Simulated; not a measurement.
# The (100) face of CsCl-type CaCd (slab Ca2Cd3): surface electronic structure

Wanted: the bands by layer, the work function or ionisation potential, and valence spectra of the (100) face of CsCl-type CaCd (slab Ca2Cd3).

Calculated with an electronic-structure code; DFT, PBEsol, plane-wave PAW, default files, scalar-relativistic, in the first sound run; inputs show where later runs differ.

## 1. The structure

The cell holds 5 atoms: 3 Cd and 2 Ca. Cell: a = 3.809 Å, b = 3.809 Å, c = 23.619 Å, α = 90.0°, β = 90.0°, γ = 90.0°. It derives from CaCd. How the cell was made: not stoichiometric; both faces alike. Regions: L1, 1 atom (1 Cd); L2, 1 atom (1 Ca); L3, 1 atom (1 Cd); rest, 2 atoms (1 Ca and 1 Cd). Vacuum lies along c.

Structure file:

```cif
data_structure
_symmetry_space_group_name_H-M 'P 1'
_symmetry_Int_Tables_number 1
_cell_length_a 3.8093
_cell_length_b 3.8093
_cell_length_c 23.6185
_cell_angle_alpha 90.000
_cell_angle_beta 90.000
_cell_angle_gamma 90.000
_cell_volume 342.72
loop_
_atom_site_label
_atom_site_type_symbol
_atom_site_fract_x
_atom_site_fract_y
_atom_site_fract_z
_atom_site_occupancy
Cd1 Cd 0.50000 0.50000 0.66128 1
Ca2 Ca 0.00000 0.00000 0.58064 1
Cd3 Cd 0.50000 0.50000 0.50000 1
Ca4 Ca 0.00000 0.00000 0.41936 1
Cd5 Cd 0.50000 0.50000 0.33872 1
```

## 2. Relaxation

The cut or typed positions aren't at rest, and spectra shift with geometry, so the relaxation comes first. 1 atoms are held to stand for the bulk.

The input, input.yaml:

```yaml
crystal:
  lattice:
    - [3.80926031, 0.0, 0.0]
    - [0.0, 3.80926031, 0.0]
    - [0.0, 0.0, 23.61852062]
  atoms:
    - { symbol: Cd, position: [0.5, 0.5, 0.661282765] }
    - { symbol: Ca, position: [1.0, 1.0, 0.580641382] }
    - { symbol: Cd, position: [0.5, 0.5, 0.5] }
    - { symbol: Ca, position: [1.0, 1.0, 0.419358618] }
    - { symbol: Cd, position: [0.5, 0.5, 0.338717235] }
kpoints:
  mp_grid: { grid: [8, 8, 1] }
scf:
  occupations: { method: fermi_dirac, width: 0.05 }
  n_extra_bands: 8
hamiltonian:
  xc: pbesol
  pseudopotentials: { kind: paw }
output:
  forces: true
  write_potential: true
  volumetric_format: []
relax:
  f_tol: 0.03
  max_steps: 45
  constraints: [{ sites: [2] }]
```

Launch:

```bash
> dft run input.yaml --threads 4 --pin off --max-ram 8192MiB --backend cpu --events-out ev --progress --plain --runs-dir out
```

Numbers of over 12 decimals in the logs are rounded to 6 here.

The log of the run:

```text
scf.n_extra_bands = 8 over 40 filled bands (N_el = 80.0): the run solves 48 bands
Engine: dft, aarch64-unknown-linux-gnu
Pseudopotentials: kind: paw
Pseudopotential: Cd, paw, valence charge 20, recommended cutoff 420 eV (normal), Cd.paw
Pseudopotential: Ca, paw, valence charge 10, recommended cutoff 420 eV (normal), Ca.paw
Functional definition: PBEsol
  exchange = pbesol_x
  correlation = pbesol_c
Crystal: 5 atoms, lattice volume = 342.716 Å³
Basis set: ecut = 420 eV, 6703 PW (Γ), exchange–correlation on 54×54×320 points (8 copies of the dense FFT grid, shifted against one another)
Bands: 48, of which v1, the nominal top of the filled ones, is band 40 counted from 1 (39 counted from 0)
Symmetry: 16 space group operations
Space group: P4/mmm (ITA 123), of the structure as read, at distance tolerance 7.0e-5 Å
k-points: 15 of 64
Non-local potential: Cd, projectors of the file, l = 0: 3, l = 1: 2, l = 2: 2, l = 3: 1
Non-local potential: Ca, projectors of the file, l = 0: 3, l = 1: 2, l = 2: 2
PAW form: soft (Blöchl's): semilocal exchange-correlation on the pseudo side does not see the compensation charge
PAW frozen core: Cd, regenerated for the run's functional, and the local potential with it (the file was generated under x = pbe(κ = 0.804, μ = 0.219515), c = pbe(β = 0.066725))
PAW frozen core: Ca, regenerated for the run's functional, and the local potential with it (the file was generated under x = pbe(κ = 0.804, μ = 0.219515), c = pbe(β = 0.066725))
PAW one-centre angular grid: Cd, 590 points (default); XC on 64 Gauss nodes
PAW one-centre angular grid: Ca, 110 points (default); XC on 64 Gauss nodes
Initial density: superposition of atomic densities (neutral atoms: chi_scale 0, normalization atom), corrected by the library's trained network
Initial wavefunctions: pseudopotential atomic-orbital guess
Functional: x = pbesol(κ = 0.804, μ = 0.123457), c = pbesol(β = 0.046)
SCF iter   1: F=—  HF=-28139.503440 eV  |F-HF|=—  |Δ(HF+E_count)|=         —  Δρ=2.23e-3  dr2=2.29e-2  ethr=1.77e-3  ⟨swp⟩=15.4  Hψ=3609  notcnv=0  defer=3
preconditioner: auto → LDOS  [metal: Δε(μ)=0.046 eV  Ē_g=8.822 eV  σ=0.050 eV  W_gap=0.22  n_scr=60 (ndim 8)  ℏωp=12.7 eV  f_vac=0.539  D(μ)=5.04/eV (n_scr^D=12)  β→1.0]
SCF iter   2: F=—  HF=-28139.501405 eV  |F-HF|=—  |Δ(HF+E_count)|=   2.04e-3  Δρ=2.55e-3  dr2=1.72e-2  ethr=2.86e-5  ⟨swp⟩=2.7  Hψ=1555  notcnv=0  defer=16
SCF iter   3: F=—  HF=-28139.495694 eV  |F-HF|=—  |Δ(HF+E_count)|=   5.71e-3  Δρ=6.70e-4  dr2=2.07e-3  ethr=2.15e-5  ⟨swp⟩=2.0  Hψ=1364  notcnv=0  defer=16
SCF iter   4: F=—  HF=-28139.495304 eV  |F-HF|=—  |Δ(HF+E_count)|=   3.90e-4  Δρ=1.27e-4  dr2=2.25e-4  ethr=2.59e-6  ⟨swp⟩=2.0  Hψ=1000  notcnv=0  defer=16
SCF iter   5: F=—  HF=-28139.495303 eV  |F-HF|=—  |Δ(HF+E_count)|=   7.42e-7  Δρ=7.82e-5  dr2=2.70e-5  ethr=2.81e-7  ⟨swp⟩=2.1  Hψ=1102  notcnv=0  defer=16
SCF iter   6: F=-28139.495293 eV  HF=-28139.495298 eV  |F-HF|=4.74e-6  |Δ(HF+E_count)|=   5.05e-6  Δρ=3.17e-5  dr2=6.34e-6  ethr=2.81e-8  ⟨swp⟩=11.1  Hψ=6320  notcnv=0
SCF 1 converged in 6 iterations: F = -28139.495293 eV  dr2 = 6.34e-6
  greatest PAW one-centre occupation: 1.000 electrons in one spin orbital (limit 2), on the Cd atom at site 2 (counted from 0), in its partial waves of l = 0
relax step   1: F+E_penalty+E_count = -28139.49529308 eV  Δ(F+E_penalty+E_count) = +0.000e0 eV  max|allowed force component| = 1.092e-1 eV/Å  Δτ_max = 0.0000 Å  (6 SCF iters, dr2 threshold 2.25e-5 eV, accepted)
Initial density: handed on by an earlier stage of this run
Initial wavefunctions: those handed on with the density
iter 1 solved again at ethr=3.54e-6 eV; its pass at ethr=3.10e-3 eV (dr2=2.83e-3 eV) is discarded
SCF iter   1: F=—  HF=-28139.503612 eV  |F-HF|=—  |Δ(HF+E_count)|=         —  Δρ=5.40e-4  dr2=3.36e-3  ethr=3.54e-6  ⟨swp⟩=2.6  Hψ=2141  notcnv=0  defer=16
preconditioner: auto → LDOS  [metal: Δε(μ)=0.040 eV  Ē_g=8.858 eV  σ=0.050 eV  W_gap=0.19  n_scr=60 (ndim 8)  ℏωp=12.7 eV  f_vac=0.543  D(μ)=5.10/eV (n_scr^D=12)  β→1.0]
SCF iter   2: F=—  HF=-28139.503337 eV  |F-HF|=—  |Δ(HF+E_count)|=   2.75e-4  Δρ=5.68e-4  dr2=9.84e-4  ethr=3.54e-6  ⟨swp⟩=2.7  Hψ=1071  notcnv=0  defer=16
SCF iter   3: F=—  HF=-28139.503122 eV  |F-HF|=—  |Δ(HF+E_count)|=   2.15e-4  Δρ=2.96e-4  dr2=3.00e-4  ethr=1.23e-6  ⟨swp⟩=2.0  Hψ=1290  notcnv=0  defer=16
SCF iter   4: F=—  HF=-28139.503057 eV  |F-HF|=—  |Δ(HF+E_count)|=   6.54e-5  Δρ=9.83e-5  dr2=6.39e-5  ethr=3.75e-7  ⟨swp⟩=2.0  Hψ=917  notcnv=0  defer=16
SCF iter   5: F=—  HF=-28139.502672 eV  |F-HF|=—  |Δ(HF+E_count)|=   3.85e-4  Δρ=3.49e-5  dr2=5.53e-6  ethr=7.99e-8  ⟨swp⟩=2.2  Hψ=1044  notcnv=0  defer=16
SCF iter   6: F=—  HF=-28139.502671 eV  |F-HF|=—  |Δ(HF+E_count)|=   7.75e-7  Δρ=7.89e-6  dr2=3.52e-7  ethr=6.91e-9  ⟨swp⟩=2.0  Hψ=1093  notcnv=0  defer=16
SCF iter   7: F=-28139.502671 eV  HF=-28139.502671 eV  |F-HF|=1.96e-9  |Δ(HF+E_count)|=   1.90e-7  Δρ=1.93e-6  dr2=2.03e-8  ethr=1.25e-10  ⟨swp⟩=9.8  Hψ=4626  notcnv=0
SCF 2 converged in 7 iterations: F = -28139.502671 eV  dr2 = 2.03e-8
relax step   2: F+E_penalty+E_count = -28139.50267104 eV  Δ(F+E_penalty+E_count) = -7.378e-3 eV  max|allowed force component| = 5.766e-2 eV/Å  Δτ_max = 0.0378 Å  (7 SCF iters, accepted)
SCF iter   1: F=—  HF=-28139.506616 eV  |F-HF|=—  |Δ(HF+E_count)|=         —  Δρ=7.63e-4  dr2=3.68e-3  ethr=1.17e-4  ⟨swp⟩=5.1  Hψ=1624  notcnv=0  defer=17
preconditioner: auto → LDOS  [metal: Δε(μ)=0.045 eV  Ē_g=8.876 eV  σ=0.050 eV  W_gap=0.22  n_scr=60 (ndim 8)  ℏωp=12.7 eV  f_vac=0.548  D(μ)=5.72/eV (n_scr^D=32)  β→1.0]
SCF iter   2: F=—  HF=-28139.506752 eV  |F-HF|=—  |Δ(HF+E_count)|=   1.36e-4  Δρ=7.47e-4  dr2=2.54e-3  ethr=4.60e-6  ⟨swp⟩=2.1  Hψ=1400  notcnv=0  defer=17
SCF iter   3: F=—  HF=-28139.506176 eV  |F-HF|=—  |Δ(HF+E_count)|=   5.76e-4  Δρ=2.26e-4  dr2=3.02e-4  ethr=3.18e-6  ⟨swp⟩=2.0  Hψ=1260  notcnv=0  defer=17
SCF iter   4: F=—  HF=-28139.506134 eV  |F-HF|=—  |Δ(HF+E_count)|=   4.18e-5  Δρ=1.41e-4  dr2=6.92e-5  ethr=3.78e-7  ⟨swp⟩=2.1  Hψ=1262  notcnv=0  defer=17
SCF iter   5: F=—  HF=-28139.505774 eV  |F-HF|=—  |Δ(HF+E_count)|=   3.60e-4  Δρ=4.04e-5  dr2=1.04e-5  ethr=8.65e-8  ⟨swp⟩=2.0  Hψ=1254  notcnv=0  defer=17
SCF iter   6: F=—  HF=-28139.505775 eV  |F-HF|=—  |Δ(HF+E_count)|=   8.12e-7  Δρ=1.42e-5  dr2=1.17e-6  ethr=1.30e-8  ⟨swp⟩=2.0  Hψ=799  notcnv=0  defer=17
SCF iter   7: F=-28139.505775 eV  HF=-28139.505775 eV  |F-HF|=4.18e-10  |Δ(HF+E_count)|=   3.99e-7  Δρ=4.49e-6  dr2=8.59e-8  ethr=1.25e-10  ⟨swp⟩=8.0  Hψ=5119  notcnv=0
SCF 3 converged in 7 iterations: F = -28139.505775 eV  dr2 = 8.59e-8
relax step   3: F+E_penalty+E_count = -28139.50577520 eV  Δ(F+E_penalty+E_count) = -3.104e-3 eV  max|allowed force component| = 3.489e-3 eV/Å  Δτ_max = 0.0631 Å  (7 SCF iters, accepted)
NSCF: frozen V_eff on 15 k-points
the band table was solved once a step of the walk had ended and its energy, with any forces and stress, was formed, with the checks that follow a solve (3504 applications of the Hamiltonian). They found nothing against the state; the energy, forces and stress were not computed again (output.eigenvalues in the input reference)
WARN: The input density's exchange-correlation potential varies sharply where the density is thin. Do not read a vacuum level from v_tot or v_xc, or from such a field of the output density. On a cell that repeats whose density bears no net charge and no dipole along the vacuum's axis use v_es (v_loc + v_h of the components); under efield.dipole_correction with no amplitude use v_es + v_field, which holds any external [...]
SCF converged after 7 iterations
Free energy (F): -28139.505775 eV
Harris-Foulkes:  -28139.505775 eV  (|F-HF|=4.18e-10)
Internal energy: -28139.461396 eV  (E = F + TS)
E sigma→0 (E₀):  -28139.483586 eV
Entropy (-TS):   -0.044379 eV (-8.876 meV/atom)
Fermi energy:    1.668877 eV
--- Per-component energies (eV) ---
  E_band       = -2349.130017
  E_kinetic    = 2068.705727
  E_local      = -66643.886999  (includes V_loc(G=0)·N_el)
  E_nonlocal   = 233.314368
  E_hartree    = 32368.401354
  E_xc         = -795.472041
  E_vxc        = -1000.234521  (∫ρ·V_xc dr)
  E_paw        = -13711.435152  (= ΣΔE_a)
  E_vpaw       = -1743.858993  (= ΣTr[D̂ρ^β])
  E_aug_tail   = 0.000025  (compensation charges beyond the density's cutoff)
  E_ewald      = 18339.647853
  E_core_change = 1.263468  (= ΣΔE_core)
  E_smearing   = -0.044379  (= −TS)
  E_closure    = -0.000000  (closes the sum)
  Σ components = -28139.505775   (vs F -28139.505775, Δ=0.00e0)
--- Forces (eV/Å), atoms counted from 1 ---
  atom   1  Cd     0.00000000     0.00000000     0.00216298
  atom   2  Ca     0.00000000     0.00000000    -0.00348851
  atom   3  Cd     0.00000000     0.00000000     0.00000000
  atom   4  Ca     0.00000000     0.00000000     0.00348851
  atom   5  Cd     0.00000000     0.00000000    -0.00216298
  max |Σ_I F_I| component: 4.34e-19 eV/Å
--- Band table (eV; the first three rows and the last of 15) ---
  k-point 0: bands = [... 36 lower, -3.4971, -2.3212, 0.1859, 1.8872, 2.9996, 3.1224, 4.0831, 4.0831, ... 4 higher]
  k-point 1: bands = [... 36 lower, -3.3236, -2.2098, 0.3618, 2.0133, 2.7660, 3.0875, 3.6648, 4.0835, ... 4 higher]
  k-point 2: bands = [... 36 lower, -2.8225, -1.8780, 0.8617, 1.6391, 2.3728, 2.4628, 3.0073, 3.8361, ... 4 higher]
  k-point 14: bands = [... 36 lower, -0.4203, 0.9742, 0.9742, 1.4787, 1.8199, 1.8199, 1.8269, 1.8269, ... 4 higher]
--- Relaxed structure (3 steps of the walk, 3 accepted, 0 SCFs on fresh bases) ---
  F+E_penalty+E_count = -28139.50577520 eV   max|allowed force component| = 3.489e-3 eV/Å
  atoms:
    - { symbol: Cd, position: [0.500000, 0.500000, 0.657011] }
    - { symbol: Ca, position: [1.000000, 1.000000, 0.580434] }
    - { symbol: Cd, position: [0.500000, 0.500000, 0.500000] }
    - { symbol: Ca, position: [1.000000, 1.000000, 0.419566] }
    - { symbol: Cd, position: [0.500000, 0.500000, 0.342989] }
```

Elapsed: 7.7 s, on 4 threads of Arm Neoverse V2, shared host; peak memory 0.75 GiB.

The steps of the relaxation:

```csv
step,energy less that of the first step (eV),largest force component (eV/Å)
1,0.0000,0.1092
2,-0.0074,0.0577
3,-0.0105,0.0035
```

The run keeps the 16 symmetry operations that it works with, so distortions that break them were not tested.

The atoms that moved most (Å):

```
atom     dx     dy      dz  length
 Cd1  0.000  0.000  -0.101   0.101
 Cd5  0.000  0.000   0.101   0.101
```

Final coordinates:

```xyz
5
Lattice="3.8093 0.0000 0.0000 0.0000 3.8093 0.0000 0.0000 0.0000 23.6185" Properties=species:S:1:pos:R:3
Cd    1.9046    1.9046   15.5176
Ca    3.8093    3.8093   13.7090
Cd    1.9046    1.9046   11.8093
Ca    3.8093    3.8093    9.9095
Cd    1.9046    1.9046    8.1009
```

Numbers from this step:

```yaml
free_energy: -28139.5058 eV
energy_at_zero_smearing: -28139.4836 eV
smearing_term_ts: 0.04438 eV
fermi_energy: 1.669 eV
symmetry_operations: 16
work_function_upper_face: 3.827 eV
work_function_lower_face: 3.827 eV
```

The relaxation ends 2.1 meV an atom lower, with a largest force component of 0.0035 eV/Å on the free atoms.

## 3. Layer-resolved bands, DOS and potential

This is the main run. States are solved along the surface zone's path and weighed by where they lie along the normal, since photoemission sees the top layers.

The input, input.yaml:

```yaml
crystal:
  lattice:
    - [3.80926031, 0.0, 0.0]
    - [0.0, 3.80926031, 0.0]
    - [0.0, 0.0, 23.61852062]
  atoms:
    - { symbol: Cd, position: [0.5, 0.5, 0.6570112567] }
    - { symbol: Ca, position: [1.0, 1.0, 0.5804338794] }
    - { symbol: Cd, position: [0.5, 0.5, 0.5] }
    - { symbol: Ca, position: [1.0, 1.0, 0.4195661206] }
    - { symbol: Cd, position: [0.5, 0.5, 0.3429887433] }
kpoints:
  mp_grid: { grid: [10, 10, 1] }
scf:
  occupations: { method: fermi_dirac, width: 0.05 }
  n_extra_bands: 10
hamiltonian:
  xc: pbesol
  pseudopotentials: { kind: paw }
output:
  forces: true
  write_potential: true
  volumetric_format: []
  efg: { contact_densities: true }
  dos:
    projected: true
    de: 0.05
    e_range: [-30, 12]
    method: { smearing: { sigma: 0.15, scheme: gaussian } }
  eigenstates:
    kpoints:
      - [0.5, 0.5, 0.0]
      - [0.475, 0.475, 0.0]
      - [0.45, 0.45, 0.0]
      - [0.425, 0.425, 0.0]
      - [0.4, 0.4, 0.0]
      - [0.375, 0.375, 0.0]
      # [... 40 more points ...]
      - [0.5, 0.42857143, 0.0]
      - [0.5, 0.46428571, 0.0]
    e_range: [-8.0, 4.0]
    unfold:
      supercell_matrix: [[1, 0, 0], [0, 1, 0], [0, 0, 1]]
      layers:
        axis: 3
        edges: [0.173631, 0.439675, 0.439775, 0.560225, 0.560325, 0.826369]
```

The log of the run:

```text
[...]
Cd: output.efg is read without spin–orbit coupling, which moves field gradients at and beside such atoms by some per cent and up to a factor of two; PAW files take it under magnetization.noncollinear and magnetization.spin_orbit
[...]
Crystal: 5 atoms, lattice volume = 342.716 Å³
Basis set: ecut = 420 eV, 6703 PW (Γ), exchange–correlation on 54×54×320 points (8 copies of the dense FFT grid, shifted against one another)
Bands: 50, of which v1, the nominal top of the filled ones, is band 40 counted from 1 (39 counted from 0)
Symmetry: 16 space group operations
[...]
k-points: 21 of 100
[...]
SCF iter   1: F=—  HF=-28139.542254 eV  |F-HF|=—  |Δ(HF+E_count)|=         —  Δρ=2.15e-3  dr2=3.51e-2  ethr=1.77e-3  ⟨swp⟩=13.5  Hψ=5421  notcnv=0  defer=13
[...]
SCF iter   9: F=-28139.532473 eV  HF=-28139.532473 eV  |F-HF|=5.99e-9  |Δ(HF+E_count)|=   2.30e-7  Δρ=1.49e-6  dr2=2.02e-8  ethr=1.25e-10  ⟨swp⟩=18.2  Hψ=7271  notcnv=0
SCF 1 converged in 9 iterations: F = -28139.532473 eV  dr2 = 2.02e-8
[...]
NSCF: frozen V_eff on 48 k-points
WARN: The output density's exchange-correlation potential varies sharply where the density is thin. Do not read a vacuum level from v_tot or v_xc, or from such a field of the output density. On a cell that repeats whose density bears no net charge and no dipole along the vacuum's axis use v_es (v_loc + v_h of the components); under efield.dipole_correction with no amplitude use v_es + v_field, which holds any externa [...]
SCF converged after 9 iterations
Free energy (F): -28139.532473 eV
[...]
Internal energy: -28139.489614 eV  (E = F + TS)
E sigma→0 (E₀):  -28139.511044 eV
Entropy (-TS):   -0.042859 eV (-8.572 meV/atom)
Fermi energy:    1.706526 eV
[...]
--- Forces (eV/Å), atoms counted from 1 ---
  atom   1  Cd     0.00000000     0.00000000    -0.01673056
  atom   2  Ca     0.00000000     0.00000000    -0.11336661
  atom   3  Cd    -0.00000000    -0.00000000     0.00000000
  atom   4  Ca     0.00000000     0.00000000     0.11336661
  atom   5  Cd     0.00000000     0.00000000     0.01673056
  max |Σ_I F_I| component: 3.47e-18 eV/Å
--- PAW observables at the nuclei: V_zz in 10²¹ V/m², potentials from the cell's mean, atoms counted from 1 ---
  atom   1  Cd V_zz =    +5.372587   η = 0.0000   by run symmetry: allowed
            electrostatic potential = -7696.655080 V   contact ρ = 1034465.300688 e/Å³
  atom   2  Ca V_zz =    +0.037868   η = 0.0000   by run symmetry: allowed
            electrostatic potential = -2206.752226 V   contact ρ = 41142.574814 e/Å³
  atom   3  Cd V_zz =    +1.849091   η = 0.0000   by run symmetry: allowed
            electrostatic potential = -7696.752593 V   contact ρ = 1034451.271087 e/Å³
  atom   4  Ca V_zz =    +0.037868   η = 0.0000   by run symmetry: allowed
            electrostatic potential = -2206.752226 V   contact ρ = 41142.574814 e/Å³
  atom   5  Cd V_zz =    +5.372587   η = 0.0000   by run symmetry: allowed
            electrostatic potential = -7696.655080 V   contact ρ = 1034465.300688 e/Å³
--- Band table (eV; the first three rows and the last of 21) ---
  k-point 0: bands = [... 36 lower, -3.4903, -2.2933, 0.2089, 1.9098, 3.0473, 3.1662, 4.1471, 4.1471, ... 6 higher]
  k-point 1: bands = [... 36 lower, -3.3792, -2.2220, 0.3225, 1.9916, 2.9200, 3.1521, 3.8349, 4.1395, ... 6 higher]
  k-point 2: bands = [... 36 lower, -3.0536, -2.0083, 0.6527, 2.1579, 2.3314, 2.8641, 3.3613, 3.9477, ... 6 higher]
  k-point 20: bands = [... 36 lower, -0.4051, 1.0680, 1.0680, 1.5049, 1.8250, 1.8250, 1.8318, 1.8318, ... 6 higher]
```

It took 12 s on 4 threads; peak memory 0.95 GiB; 46 s of CPU time.

In the SCF lines HF is the Harris–Foulkes energy and dr2 the Hartree energy of the density residual, in eV; the loop may stop once dr2 is under the threshold and the program's other checks hold. Hψ counts applications of the Hamiltonian.

Numbers from this step:

```
free energy                                    : -28139.5325 eV
energy at zero smearing                        : -28139.5110 eV
smearing term TS                               : 0.04286 eV
Fermi energy                                   : 1.707 eV
zero of energy                                 : Fermi level
share of occupied states in no projected shell : 0.0482 of the occupied states in the window
DOS at the Fermi level                         : 5.018 states/eV/cell
work function, upper face                      : 3.765 eV
work function, lower face                      : 3.765 eV
```

(Part 1 of 4 ends here.)

[Logs are printed without paths, hosts, clocks, repeated set-up lines and the standing remarks that a program may print on its own settings, such as how far it seeks lower states.]

[Hosts, paths, dates, database ids (printed as entryN), source tags and the programs' standing remarks are cut or masked in the printed files.]

[Maps of the electrostatic potential energy from the program leave out the sawtooth potential of an applied field or a dipole correction, so their vacuum need not be flat; work functions include it.]
